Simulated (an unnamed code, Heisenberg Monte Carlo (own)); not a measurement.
# TiCrCuS4: checking a spin model with pencil and paper

Given the computed couplings of TiCrCuS4, work out by hand what they imply, and check the program's own numbers.

Program: the unnamed code. Level of theory: LDA with U = 2.8 eV on Cr d, U = 4.8 eV on Cu d and U = 2.4 eV on Ti d; plane-wave spin-polarised DFT, collinear, default PAW files, exchange couplings from one run's states. Results are calculated unless marked as measured.

In doubt: couplings from runs with rigid moments are approximate, which bears on exchange couplings and what follows from them.

## (1) Set-up

It takes space group P2/m (No. 10, monoclinic). The conventional cell has a = 5.855 Å, b = 3.456 Å, c = 5.902 Å, α = 90.00°, β = 92.63°, γ = 90.00°. Nearest to Ti lie 6 S at 2.43 Å. Nearest to Cr lie 6 S at 2.40 to 2.42 Å. Cu has 6 S at 2.39 to 2.55 Å nearest. S has 1 Cu at 2.39 Å and 1 Cr at 2.40 Å and 2 Ti at 2.43 Å nearest. S has 2 Cr at 2.42 Å and 1 Ti at 2.43 Å and 2 Cu at 2.55 Å nearest. Farther neighbours and most contacts between anions are not listed.

Coordinates:

```cif
data_structure
_symmetry_space_group_name_H-M 'P2/m'
_symmetry_Int_Tables_number 10
_cell_length_a 5.8553
_cell_length_b 3.4560
_cell_length_c 5.9018
_cell_angle_alpha 90.000
_cell_angle_beta 92.626
_cell_angle_gamma 90.000
_cell_volume 119.30
loop_
_atom_site_label
_atom_site_type_symbol
_atom_site_symmetry_multiplicity
_atom_site_Wyckoff_symbol
_atom_site_fract_x
_atom_site_fract_y
_atom_site_fract_z
_atom_site_occupancy
Ti1 Ti 1 e 0.50000 0.50000 0.00000 1
Cr1 Cr 1 a 0.00000 0.00000 0.00000 1
Cu1 Cu 1 c 0.00000 0.00000 0.50000 1
S1 S 2 m 0.67783 0.00000 0.23732 1
S2 S 2 n 0.17120 0.50000 0.23803 1
```

## (2) Given

input.yaml reads:

```yaml
crystal:
  lattice:
    - [11.710599312, 0.0, 0.0]
    - [0.0, 3.4559735594, 0.0]
    - [5.5849396624, 0.0, 5.8956261049]
  atoms:
    - { symbol: Ti, position: [0.25, 0.5, 0.0] }
    - { symbol: Ti, position: [0.75, 0.5, 0.0] }
    - { symbol: Cr, position: [0.0, 0.0, 0.0], spin: 2.8 }
    - { symbol: Cr, position: [0.5, 0.0, 0.0], spin: -2.8 }
    - { symbol: Cu, position: [0.75, 0.0, 0.5] }
    - { symbol: Cu, position: [0.25, 0.0, 0.5] }
    - { symbol: S, position: [0.2202555, 0.0, 0.237319] }
    - { symbol: S, position: [0.7202555, 0.0, 0.237319] }
    - { symbol: S, position: [0.9665855, 0.5, 0.238032] }
    - { symbol: S, position: [0.4665855, 0.5, 0.238032] }
    - { symbol: S, position: [0.0334145, 0.5, 0.761968] }
    - { symbol: S, position: [0.5334145, 0.5, 0.761968] }
    - { symbol: S, position: [0.7797445, 0.0, 0.762681] }
    - { symbol: S, position: [0.2797445, 0.0, 0.762681] }
magnetization:
  spin_polarized: true
kpoints:
  mp_grid: { grid: [3, 8, 6] }
  band_path:
    path:
      - [0.0, 0.0, 0.0]
      - [0.0, -0.5, 0.0]
      - [0.5, -0.5, 0.0]
      - [0.5, 0.0, 0.0]
      - [0.0, 0.0, 0.0]
      - [0.0, 0.0, -0.5]
      - [0.0, -0.5, -0.5]
    npoints: 11
hamiltonian:
  xc: lda
  hubbard:
    sites:
      - { species: Cr, l: d, u_eff: 2.8, starting_ns: occupation_matrices }
      - { species: Cu, l: d, u_eff: 4.8, starting_ns: occupation_matrices }
      - { species: Ti, l: d, u_eff: 2.4, starting_ns: occupation_matrices }
    projectors: ortho-atomic
scf:
  occupations: { method: fermi_dirac, width: 0.1 }
  lower_state_search: "off"
output:
  write_bands: true
  eigenstates:
    nscf_kmesh: { grid: [3, 10, 6] }
    top_band: c138
    exchange_couplings: { magnetic: [{ species: Cr }], moments: rigid }
checkpoint:
  read: ground.run
```

Run with:

```sh
dft run input.yaml --threads 4 --pin off --max-ram 8192MiB --backend cpu --events-out ev --progress --plain --runs-dir out
```

Numbers of over 12 decimals in the logs are rounded to 6 here.

Output:

```text
[...]
k-point 0 ↑: bands = [... 65 lower, 8.3364, 8.4395, 8.8617, 8.9147, 9.5772, 9.6878, 10.0345, 10.2968, ... 14 higher]
  k-point 1 ↑: bands = [... 65 lower, 8.4020, 8.4439, 8.9162, 9.0051, 9.6206, 9.6724, 10.0393, 10.3643, ... 14 higher]
  k-point 2 ↑: bands = [... 65 lower, 8.4481, 8.9213, 9.0332, 9.2091, 9.5744, 9.6113, 10.0536, 10.4881, ... 14 higher]
  k-point 49 ↓: bands = [... 65 lower, 7.6346, 7.7263, 8.1171, 8.1951, 9.9967, 10.1424, 10.2574, 10.3168, ... 14 higher]
Occupation matrices written to <dir>
[key lines of the parts left out:]
SCF converged after 14 iterations
Magnetization: -0.0000 μB (69.0000 up, 69.0000 down)
Free energy (F): -31616.872641 eV
Fermi energy:    9.334659 eV
```

The job ended after 7.6 min (4 threads of Arm Neoverse V2, shared host; peak memory 4.1 GiB).

This run about the antiferromagnetic state, at rigid moments, gave the couplings below. The convention is E = −Σ J_ij e_i·e_j over ordered pairs of unit vectors, so every pair counts twice and J > 0 favours parallel moments. The Cr atoms that carry the moments see the same couplings, so one of them stands for all; s is +1 for neighbours whose moment is parallel in this state and −1 for opposed ones.

```
distance (Å)  neighbours z   s   J (meV)
        3.46             2  +1      4.63
        5.86             2  -1     0.358
        5.90             2  -1    0.0453
        6.80             4  -1     -1.31
        6.84             4  -1   -0.0328
        6.91             2  +1    -0.867
        8.12             2  +1    0.0209
        8.50             2  +1    0.0501
        8.83             4  +1  -0.00169
        9.06             4  -1   -0.0351
```

Shells beyond 9.06 Å are left out: from this cut on the running sum stays, over the next shells, within 2.5 % of the sum out to 11.9 Å, so closeness to the program's value is partly built in; the exercise shows the formula.

## (3) The molecular field

Replace the neighbours of one spin by their thermal mean, ⟨e_j⟩ = s_j m ẑ. Since each pair enters the energy twice, the spin feels E = −h e_z with h = 2 J₀ m and J₀ = Σ z s J. A classical unit vector in this field has m = L(h/k_BT), and the Langevin function starts as L(x) ≈ x/3. A solution with m ≠ 0 first appears where 2 J₀/(3 k_BT) = 1.

| distance (Å) | z × s × J | term (meV) | running J₀ (meV) | 2 J₀/3k_B (K) |
| --- | --- | --- | --- | --- |
| 3.46 | 2 × (+1) × (4.63) | 9.26 | 9.26 | 71.6 |
| 5.86 | 2 × (-1) × (0.358) | -0.716 | 8.54 | 66.1 |
| 5.90 | 2 × (-1) × (0.0453) | -0.0906 | 8.45 | 65.4 |
| 6.80 | 4 × (-1) × (-1.31) | 5.24 | 13.7 | 106 |
| 6.84 | 4 × (-1) × (-0.0328) | 0.131 | 13.8 | 107 |
| 6.91 | 2 × (+1) × (-0.867) | -1.73 | 12.1 | 93.5 |
| 8.12 | 2 × (+1) × (0.0209) | 0.0418 | 12.1 | 93.9 |
| 8.50 | 2 × (+1) × (0.0501) | 0.100 | 12.2 | 94.6 |
| 8.83 | 4 × (+1) × (-0.00169) | -0.00676 | 12.2 | 94.6 |
| 9.06 | 4 × (-1) × (-0.0351) | 0.140 | 12.4 | 95.7 |

With k_B = 0.08617 meV/K: T = 2 × 12.37 / (3 × 0.08617) = 95.7 K. The program, summing all shells, gives 97.9 K.

## (4) What came out

```
J₀ from the table                     : 12.4 meV
mean-field temperature by hand        : 95.7 K
mean-field temperature of the program : 97.9 K
```

In words: The table gives J₀ = 12.4 meV and a mean-field temperature of 95.7 K, 2.3 % from the program's value. Summed by distance, the neighbours at 3.46 Å support the order most, with 9.26 meV. The negative terms, 4 of 10, work against the order and lower J₀ by 2.55 meV together. Fluctuations lower the estimate: 49.3 K by Tyablikov, 50.2 K by Monte Carlo (own code), smoothed heat-capacity peak and 47.5 K by its susceptibility peak, against 97.9 K in mean field.

Caveats: In sibling runs with other settings (strain; 1 of 1 at rigid moments) this order has 102 K in mean field. This exercise is set only for crystals whose listed pairs give the program's mean-field value within 4 %, so that agreement is no test of the method. Temperatures are for classical spins of fixed length. Couplings at rigid moments can miss size and sign. The cell is a computed entry of a database, at its computed volume; whether it is the phase that this substance takes at low temperature was not checked, so the results belong to this structure alone. The program's own search for lower states was off in the run that this rests on. This state has no gap, for one spin at least. Whether the real crystal is a metal was not checked: correlation or a distortion that this level or cell lacks can open a gap in such compounds, and a U can create order in a metal.

[Logs and program files are shortened in this print: banners, set-up blocks, solver, clock and traceback lines can be left out without a mark of their own.]

[Logs are printed without paths, hosts, clocks, repeated set-up lines and the standing remarks that a program may print on its own settings, such as how far it seeks lower states.]

[Hosts, paths, dates, database ids (printed as entryN), source tags and the programs' standing remarks are cut or masked in the printed files.]

[Where a cell is said to come from a database of computed structures, the database is the Materials Project.]
